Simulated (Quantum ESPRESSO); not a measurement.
# SiC (Moissanite 3C): what a setting does to the phonons, part 3 of 8

Aim: how the phonons of SiC (Moissanite 3C) move with one setting, and at what cost.

Quantum ESPRESSO 7.5; DFT LDA, scalar-relativistic, plane waves, PseudoDojo norm-conserving pseudopotentials.

So far. Step 6 (Modes with the sum rule): The rule moves no optical mode by more than 0.1 cm⁻¹. Step 7 (Modes along a direction of q (1 0 0)): The field moves one mode, from 798 to 974 cm⁻¹; the others stay. The relaxed cell has a = 4.325 Å (conventional setting).

## (11) Zone-centre response, cutoff 41 Ry

It starts from a fresh copy of the ground state of step 10.

Input file ph.in:

```
phonons
&INPUTPH
  prefix = 'x'
  outdir = './tmp'
  fildyn = 's.dyn'
  tr2_ph = 1.0d-18
  epsil  = .true.
/
0.000000000000 0.000000000000 0.000000000000
```

Command:

```bash
> OMP_NUM_THREADS=1 mpirun -n 4 ph.x -nk 4 -in ph.in > ph.out
```

The log of the run:

```text
[banners, grids, parts of the stress and lines that vanish by symmetry left out]
[banner, memory and clock lines left out]
Program PHONON v.7.5

[...]
Exchange-correlation= PW
                           (   1   4   0   0   0   0   0)
[...]
kinetic-energy cut-off    =      41.0000  Ry
     charge density cut-off    =     164.0000  Ry
     convergence threshold     =      1.0E-18
[...]
Exchange-correlation= PW
                           (   1   4   0   0   0   0   0)
[...]
q = (   0.0000000   0.0000000   0.0000000 )
     25 Sym.Ops. (with q -> -q+G )
     G cutoff =  138.7626  (   4909 G-vectors)     FFT grid: ( 24, 24, 24)
     number of k points=    72
[...]
Mode symmetry, T_d (-43m)  point group:
[...]
Dielectric constant
[...]
End of electric fields calculation
          Dielectric constant in cartesian axis
          (       6.956707558       0.000000000      -0.000000000 )
[...]
Ey  (        0.00000        2.70790        0.00000 )
      Ez  (       -0.00000        0.00000        2.70790 )
           atom    2  C     Mean Z*:       -2.71029
      Ex  (       -2.71029       -0.00000       -0.00000 )
      Ey  (       -0.00000       -2.71029       -0.00000 )
      Ez  (       -0.00000       -0.00000       -2.71029 )
          Effective charges Sum: Mean:       -0.00239
[...]
Effective charges (d Force / dE) in cartesian axis with asr applied:
           atom    1  Si    Mean Z*:        2.70910
[...]
atom    2  C     Mean Z*:       -2.70910
[...]
q = (    0.000000000   0.000000000   0.000000000 )
[...]
freq (    1) =      -0.021463 [THz] =      -0.715913 [cm-1]
     freq (    2) =      -0.021463 [THz] =      -0.715913 [cm-1]
     freq (    3) =      -0.021463 [THz] =      -0.715913 [cm-1]
     freq (    4) =      24.059147 [THz] =     802.526754 [cm-1]
     freq (    5) =      24.059147 [THz] =     802.526754 [cm-1]
     freq (    6) =      24.059147 [THz] =     802.526754 [cm-1]
[...]
Mode symmetry, T_d (-43m)  point group:
     freq (   1-   3) =         -0.7  [cm-1]   --> T_2  G_15 P_4   I+R
     freq (   4-   6) =        802.5  [cm-1]   --> T_2  G_15 P_4   I+R
```

Run time: 10 s. Hardware: 4 MPI ranks of Intel Xeon 6975P-C (Granite Rapids), shared host.

## (12) Ground state, cutoff 53 Ry

Input file scf.in:

```
&CONTROL
  calculation = 'scf'
  prefix      = 'x'
  outdir      = './tmp'
  pseudo_dir  = './pseudo'
  tprnfor     = .true.
  tstress     = .true.
/
&SYSTEM
  ibrav       = 0
  nat         = 2
  ntyp        = 2
  ecutwfc     = 53.0
  occupations = 'fixed'
  nbnd        = 6
/
&ELECTRONS
  conv_thr         = 1.0d-12
  mixing_beta      = 0.7
  electron_maxstep = 100
/
ATOMIC_SPECIES
 Si     28.0850  Si.upf
 C      12.0110  C.upf
CELL_PARAMETERS angstrom
    -2.162620712    0.000000000    2.162620712
     0.000000000    2.162620712    2.162620712
    -2.162620712    2.162620712    0.000000000
ATOMIC_POSITIONS crystal
 Si     0.000000000   0.000000000   0.000000000
 C      0.250000000   0.250000000   0.250000000
K_POINTS automatic
 12 12 12 0 0 0
```

Command:

```bash
> OMP_NUM_THREADS=1 mpirun -n 4 pw.x -nk 4 -in scf.in > scf.out
```

The log of the run:

```text
[banners, grids, parts of the stress and lines that vanish by symmetry left out]
[banner, memory and clock lines left out]
Program PWSCF v.7.5

[...]
kinetic-energy cutoff     =      53.0000  Ry
     charge density cutoff     =     212.0000  Ry
     scf convergence threshold =      1.0E-12
[...]
Exchange-correlation= SLA  PW   NOGX NOGC
                           (   1   4   0   0   0   0   0)
[...]
24 Sym. Ops. (no inversion) found
[...]
number of k points=    72
[...]
End of self-consistent calculation
[...]
highest occupied, lowest unoccupied level (ev):     9.5494   10.8489
!    total energy              =     -20.62435443 Ry
[...]
convergence has been achieved in  16 iterations
[...]
atom    1 type  1   force =    -0.00000000   -0.00000000   -0.00000000
     atom    2 type  2   force =    -0.00000000   -0.00000000    0.00000000
     Total force =     0.000000     Total SCF correction =     0.000000
[...]
total   stress  (Ry/bohr**3)                   (kbar)     P=      -44.41
[...]
XML data file, charge density, pseudopotentials, collected wavefunctions
```

Elapsed: 2.9 s, on 4 MPI ranks.

## (13) Zone-centre response, cutoff 53 Ry

It starts from a fresh copy of the ground state of step 12.

ph.in is that of step 11.

Command:

```bash
> OMP_NUM_THREADS=1 mpirun -n 4 ph.x -nk 4 -in ph.in > ph.out
```

The log of the run:

```text
[banners, grids, parts of the stress and lines that vanish by symmetry left out]
[banner, memory and clock lines left out]
Program PHONON v.7.5

[...]
Exchange-correlation= PW
                           (   1   4   0   0   0   0   0)
[...]
kinetic-energy cut-off    =      53.0000  Ry
     charge density cut-off    =     212.0000  Ry
     convergence threshold     =      1.0E-18
[...]
Exchange-correlation= PW
                           (   1   4   0   0   0   0   0)
[...]
q = (   0.0000000   0.0000000   0.0000000 )
     25 Sym.Ops. (with q -> -q+G )
     G cutoff =  179.3761  (   7119 G-vectors)     FFT grid: ( 27, 27, 27)
     number of k points=    72
[...]
Mode symmetry, T_d (-43m)  point group:
[...]
Dielectric constant
[...]
End of electric fields calculation
          Dielectric constant in cartesian axis
          (       6.896326726       0.000000000      -0.000000000 )
[...]
Ey  (        0.00000        2.71881        0.00000 )
      Ez  (       -0.00000        0.00000        2.71881 )
           atom    2  C     Mean Z*:       -2.71932
      Ex  (       -2.71932        0.00000        0.00000 )
      Ey  (        0.00000       -2.71932        0.00000 )
      Ez  (        0.00000        0.00000       -2.71932 )
          Effective charges Sum: Mean:       -0.00050
[...]
Effective charges (d Force / dE) in cartesian axis with asr applied:
           atom    1  Si    Mean Z*:        2.71907
[...]
atom    2  C     Mean Z*:       -2.71907
[...]
q = (    0.000000000   0.000000000   0.000000000 )
[...]
freq (    1) =      -0.018867 [THz] =      -0.629322 [cm-1]
     freq (    2) =      -0.018867 [THz] =      -0.629322 [cm-1]
     freq (    3) =      -0.018867 [THz] =      -0.629322 [cm-1]
     freq (    4) =      23.945419 [THz] =     798.733186 [cm-1]
     freq (    5) =      23.945419 [THz] =     798.733186 [cm-1]
     freq (    6) =      23.945419 [THz] =     798.733186 [cm-1]
[...]
Mode symmetry, T_d (-43m)  point group:
     freq (   1-   3) =         -0.6  [cm-1]   --> T_2  G_15 P_4   I+R
     freq (   4-   6) =        798.7  [cm-1]   --> T_2  G_15 P_4   I+R
```

Elapsed: 18 s, on 4 MPI ranks.

## (14) Ground state, cutoff 66 Ry

Edit scf.in of step 12 so:

```diff
@@ -12,3 +12,3 @@
   ntyp        = 2
-  ecutwfc     = 53.0
+  ecutwfc     = 66.0
   occupations = 'fixed'
```

Command:

```bash
> OMP_NUM_THREADS=1 mpirun -n 4 pw.x -nk 4 -in scf.in > scf.out
```

The log of the run:

```text
[banners, grids, parts of the stress and lines that vanish by symmetry left out]
[banner, memory and clock lines left out]
Program PWSCF v.7.5

[...]
kinetic-energy cutoff     =      66.0000  Ry
     charge density cutoff     =     264.0000  Ry
     scf convergence threshold =      1.0E-12
[...]
Exchange-correlation= SLA  PW   NOGX NOGC
                           (   1   4   0   0   0   0   0)
[...]
24 Sym. Ops. (no inversion) found
[...]
number of k points=    72
[...]
c_bands:  1 eigenvalues not converged
[...]
End of self-consistent calculation
[...]
highest occupied, lowest unoccupied level (ev):     9.5391   10.8482
!    total energy              =     -20.63244865 Ry
[...]
convergence has been achieved in  17 iterations
[...]
atom    1 type  1   force =    -0.00000000    0.00000000   -0.00000000
     atom    2 type  2   force =     0.00000000   -0.00000000   -0.00000000
     Total force =     0.000000     Total SCF correction =     0.000000
[...]
total   stress  (Ry/bohr**3)                   (kbar)     P=      -10.04
[...]
XML data file, charge density, pseudopotentials, collected wavefunctions
```

Elapsed: 3.4 s, on 4 MPI ranks.

## (15) Zone-centre response, cutoff 66 Ry

It starts from a fresh copy of the ground state of step 14.

ph.in is that of step 13.

Command:

```bash
> OMP_NUM_THREADS=1 mpirun -n 4 ph.x -nk 4 -in ph.in > ph.out
```

The log of the run:

```text
[banners, grids, parts of the stress and lines that vanish by symmetry left out]
[banner, memory and clock lines left out]
Program PHONON v.7.5

[...]
Exchange-correlation= PW
                           (   1   4   0   0   0   0   0)
[...]
kinetic-energy cut-off    =      66.0000  Ry
     charge density cut-off    =     264.0000  Ry
     convergence threshold     =      1.0E-18
[...]
Exchange-correlation= PW
                           (   1   4   0   0   0   0   0)
[...]
q = (   0.0000000   0.0000000   0.0000000 )
     25 Sym.Ops. (with q -> -q+G )
     G cutoff =  223.3740  (   9841 G-vectors)     FFT grid: ( 30, 30, 30)
     number of k points=    72
[...]
Mode symmetry, T_d (-43m)  point group:
[...]
Dielectric constant
[...]
End of electric fields calculation
          Dielectric constant in cartesian axis
          (       6.880773931      -0.000000000       0.000000000 )
[...]
Ey  (        0.00000        2.72168       -0.00000 )
      Ez  (        0.00000       -0.00000        2.72168 )
           atom    2  C     Mean Z*:       -2.72280
      Ex  (       -2.72280        0.00000        0.00000 )
      Ey  (        0.00000       -2.72280        0.00000 )
      Ez  (        0.00000        0.00000       -2.72280 )
          Effective charges Sum: Mean:       -0.00112
[...]
Effective charges (d Force / dE) in cartesian axis with asr applied:
           atom    1  Si    Mean Z*:        2.72224
[...]
atom    2  C     Mean Z*:       -2.72224
[...]
q = (    0.000000000   0.000000000   0.000000000 )
[...]
freq (    1) =      -0.027731 [THz] =      -0.925001 [cm-1]
     freq (    2) =      -0.027731 [THz] =      -0.925001 [cm-1]
     freq (    3) =      -0.027731 [THz] =      -0.925001 [cm-1]
     freq (    4) =      23.929352 [THz] =     798.197263 [cm-1]
     freq (    5) =      23.929352 [THz] =     798.197263 [cm-1]
     freq (    6) =      23.929352 [THz] =     798.197263 [cm-1]
[...]
Mode symmetry, T_d (-43m)  point group:
     freq (   1-   3) =         -0.9  [cm-1]   --> T_2  G_15 P_4   I+R
     freq (   4-   6) =        798.2  [cm-1]   --> T_2  G_15 P_4   I+R
```

Wall time 20 s (4 MPI ranks); 78 s of CPU time.

The highest optical mode without the LO-TO term lies at 798.2 cm⁻¹, -0.5 from the run before.

## (16) Zone-centre response, cutoff 82 Ry

It starts from a fresh copy of the ground state of step 4.

ph.in is that of step 15.

The log of the run:

```text
[banners, grids, parts of the stress and lines that vanish by symmetry left out]
[banner, memory and clock lines left out]
Program PHONON v.7.5

[...]
Exchange-correlation= PW
                           (   1   4   0   0   0   0   0)
[...]
kinetic-energy cut-off    =      82.0000  Ry
     charge density cut-off    =     328.0000  Ry
     convergence threshold     =      1.0E-18
[...]
Exchange-correlation= PW
                           (   1   4   0   0   0   0   0)
[...]
q = (   0.0000000   0.0000000   0.0000000 )
     25 Sym.Ops. (with q -> -q+G )
     G cutoff =  277.5253  (  13731 G-vectors)     FFT grid: ( 36, 36, 36)
     number of k points=    72
[...]
Mode symmetry, T_d (-43m)  point group:
[...]
Dielectric constant
[...]
End of electric fields calculation
          Dielectric constant in cartesian axis
          (       6.878381811      -0.000000000      -0.000000000 )
[...]
Ey  (        0.00000        2.72210        0.00000 )
      Ez  (       -0.00000        0.00000        2.72210 )
           atom    2  C     Mean Z*:       -2.72355
      Ex  (       -2.72355        0.00000       -0.00000 )
      Ey  (        0.00000       -2.72355        0.00000 )
      Ez  (       -0.00000       -0.00000       -2.72355 )
          Effective charges Sum: Mean:       -0.00145
[...]
Effective charges (d Force / dE) in cartesian axis with asr applied:
           atom    1  Si    Mean Z*:        2.72283
[...]
atom    2  C     Mean Z*:       -2.72283
[...]
q = (    0.000000000   0.000000000   0.000000000 )
[...]
freq (    1) =      -0.033353 [THz] =      -1.112539 [cm-1]
     freq (    2) =      -0.033353 [THz] =      -1.112539 [cm-1]
     freq (    3) =      -0.033353 [THz] =      -1.112539 [cm-1]
     freq (    4) =      23.933136 [THz] =     798.323485 [cm-1]
     freq (    5) =      23.933136 [THz] =     798.323485 [cm-1]
     freq (    6) =      23.933136 [THz] =     798.323485 [cm-1]
[...]
Mode symmetry, T_d (-43m)  point group:
     freq (   1-   3) =         -1.1  [cm-1]   --> T_2  G_15 P_4   I+R
     freq (   4-   6) =        798.3  [cm-1]   --> T_2  G_15 P_4   I+R
```

Run time: 35 s. Hardware: 4 MPI ranks; 2.3 min of CPU time.

The highest optical mode without the LO-TO term lies at 798.3 cm⁻¹, +0.1 from the run before.

## (17) Ground state, cutoff 102 Ry

Edit scf.in of step 14 so:

```diff
@@ -12,3 +12,3 @@
   ntyp        = 2
-  ecutwfc     = 66.0
+  ecutwfc     = 102.0
   occupations = 'fixed'
```

Command:

```bash
> OMP_NUM_THREADS=1 mpirun -n 4 pw.x -nk 4 -in scf.in > scf.out
```

The log of the run:

```text
[banners, grids, parts of the stress and lines that vanish by symmetry left out]
[banner, memory and clock lines left out]
Program PWSCF v.7.5

[...]
kinetic-energy cutoff     =     102.0000  Ry
     charge density cutoff     =     408.0000  Ry
     scf convergence threshold =      1.0E-12
[...]
Exchange-correlation= SLA  PW   NOGX NOGC
                           (   1   4   0   0   0   0   0)
[...]
24 Sym. Ops. (no inversion) found
[...]
number of k points=    72
[...]
c_bands:  1 eigenvalues not converged
[...]
End of self-consistent calculation
[...]
highest occupied, lowest unoccupied level (ev):     9.5376   10.8482
!    total energy              =     -20.63384031 Ry
[...]
convergence has been achieved in  16 iterations
[...]
atom    1 type  1   force =    -0.00000000    0.00000000   -0.00000000
     atom    2 type  2   force =     0.00000000   -0.00000000    0.00000000
     Total force =     0.000000     Total SCF correction =     0.000000
[...]
total   stress  (Ry/bohr**3)                   (kbar)     P=        0.54
[...]
XML data file, charge density, pseudopotentials, collected wavefunctions
```

Run time: 6.5 s. Hardware: 4 MPI ranks.

## (18) Linear response at Γ, cutoff 102 Ry

It starts from a fresh copy of the ground state of step 17.

ph.in is that of step 16.

Command:

```bash
> OMP_NUM_THREADS=1 mpirun -n 4 ph.x -nk 4 -in ph.in > ph.out
```

The log of the run:

```text
[banners, grids, parts of the stress and lines that vanish by symmetry left out]
[banner, memory and clock lines left out]
Program PHONON v.7.5

[...]
Exchange-correlation= PW
                           (   1   4   0   0   0   0   0)
[...]
kinetic-energy cut-off    =     102.0000  Ry
     charge density cut-off    =     408.0000  Ry
     convergence threshold     =      1.0E-18
[...]
Exchange-correlation= PW
                           (   1   4   0   0   0   0   0)
[...]
q = (   0.0000000   0.0000000   0.0000000 )
     25 Sym.Ops. (with q -> -q+G )
     G cutoff =  345.2144  (  18907 G-vectors)     FFT grid: ( 40, 40, 40)
     number of k points=    72
[...]
Mode symmetry, T_d (-43m)  point group:
[...]
Dielectric constant
[...]
End of electric fields calculation
          Dielectric constant in cartesian axis
          (       6.878368351      -0.000000000      -0.000000000 )
[...]
Ey  (        0.00000        2.72209       -0.00000 )
      Ez  (       -0.00000       -0.00000        2.72209 )
           atom    2  C     Mean Z*:       -2.72362
      Ex  (       -2.72362        0.00000        0.00000 )
      Ey  (        0.00000       -2.72362        0.00000 )
      Ez  (       -0.00000       -0.00000       -2.72362 )
          Effective charges Sum: Mean:       -0.00153
[...]
Effective charges (d Force / dE) in cartesian axis with asr applied:
           atom    1  Si    Mean Z*:        2.72285
[...]
atom    2  C     Mean Z*:       -2.72285
[...]
q = (    0.000000000   0.000000000   0.000000000 )
[...]
freq (    1) =       0.006756 [THz] =       0.225347 [cm-1]
     freq (    2) =       0.006756 [THz] =       0.225347 [cm-1]
     freq (    3) =       0.006756 [THz] =       0.225347 [cm-1]
     freq (    4) =      23.931945 [THz] =     798.283762 [cm-1]
     freq (    5) =      23.931945 [THz] =     798.283762 [cm-1]
     freq (    6) =      23.931945 [THz] =     798.283762 [cm-1]
[...]
Mode symmetry, T_d (-43m)  point group:
     freq (   1-   3) =          0.2  [cm-1]   --> T_2  G_15 P_4   I+R
     freq (   4-   6) =        798.3  [cm-1]   --> T_2  G_15 P_4   I+R
```

Wall time 47 s (4 MPI ranks); 3.1 min of CPU time.

The highest optical mode without the LO-TO term lies at 798.3 cm⁻¹, -0.0 from the run before.

## (19) The series together: ecutwfc

No sum rule. Series, by row:

| ecutwfc (Ry) | mode 1 (cm⁻¹) | mode 2 (cm⁻¹) | mode 3 (cm⁻¹) | mode 4 (cm⁻¹) | mode 5 (cm⁻¹) | mode 6 (cm⁻¹) | mean ε∞ | pressure (GPa) | CPU time (s) |
| --- | --- | --- | --- | --- | --- | --- | --- | --- | --- |
| 29 | -1.15 | -1.15 | -1.15 | 810.6 | 810.6 | 810.6 | 7.125 | -25.32 | 25.8 |
| 41 | -0.72 | -0.72 | -0.72 | 802.5 | 802.5 | 802.5 | 6.957 | -12.13 | 48.5 |
| 53 | -0.63 | -0.63 | -0.63 | 798.7 | 798.7 | 798.7 | 6.896 | -4.44 | 79.4 |
| 66 | -0.93 | -0.93 | -0.93 | 798.2 | 798.2 | 798.2 | 6.881 | -1 | 90.1 |
| 82 | -1.11 | -1.11 | -1.11 | 798.3 | 798.3 | 798.3 | 6.878 | -0.02 | 152.5 |
| 102 | 0.23 | 0.23 | 0.23 | 798.3 | 798.3 | 798.3 | 6.878 | 0.05 | 209.6 |

Shifts of the modes along the series. Table of frequency less that of the tightest run, optical mode 1 by ecutwfc:

| ecutwfc (Ry) | frequency less that of the tightest run, optical mode 1 (cm⁻¹) |
| --- | --- |
| 29.0 | 12.3 |
| 41.0 | 4.25 |
| 53.0 | 0.45 |
| 66.0 | -0.08 |
| 82.0 | 0.04 |
| 102.0 | 0 |

The optical modes lie up to 12.3 cm⁻¹ from the reference run of the series, and 0.04 cm⁻¹ in the run next to it. These are the frequencies of ph.x before the sum rule.

## (20) Self-consistent run for the response, k mesh 2×2×2

Edit scf.in of step 17 so:

```diff
@@ -12,3 +12,3 @@
   ntyp        = 2
-  ecutwfc     = 102.0
+  ecutwfc     = 82.0
   occupations = 'fixed'
@@ -32,2 +32,2 @@
 K_POINTS automatic
- 12 12 12 0 0 0
+ 2 2 2 0 0 0
```

Command:

```bash
> OMP_NUM_THREADS=1 mpirun -n 4 pw.x -nk 2 -in scf.in > scf.out
```

The log of the run:

```text
[banners, grids, parts of the stress and lines that vanish by symmetry left out]
[banner, memory and clock lines left out]
Program PWSCF v.7.5

[...]
kinetic-energy cutoff     =      82.0000  Ry
     charge density cutoff     =     328.0000  Ry
     scf convergence threshold =      1.0E-12
[...]
Exchange-correlation= SLA  PW   NOGX NOGC
                           (   1   4   0   0   0   0   0)
[...]
24 Sym. Ops. (no inversion) found
[...]
number of k points=     3
[...]
End of self-consistent calculation
[...]
highest occupied, lowest unoccupied level (ev):    10.0827   10.8832
!    total energy              =     -20.44750595 Ry
[...]
convergence has been achieved in  15 iterations
[...]
atom    1 type  1   force =     0.00000000   -0.00000000    0.00000000
     atom    2 type  2   force =     0.00000000    0.00000000    0.00000000
     Total force =     0.000000     Total SCF correction =     0.000000
[...]
total   stress  (Ry/bohr**3)                   (kbar)     P=       87.01
[...]
XML data file, charge density, pseudopotentials, collected wavefunctions
```

Elapsed: 1.4 s, on 4 MPI ranks; 4.5 s of CPU time.

[end of part 3 of 8]

[Host names and launcher messages were left out of these logs when they were recorded.]

[Logs are printed without paths, hosts, clocks, repeated set-up lines and the standing remarks that a program may print on its own settings, such as how far it seeks lower states.]

[Hosts, paths, dates, database ids (printed as entryN), source tags and the programs' standing remarks are cut or masked in the printed files.]
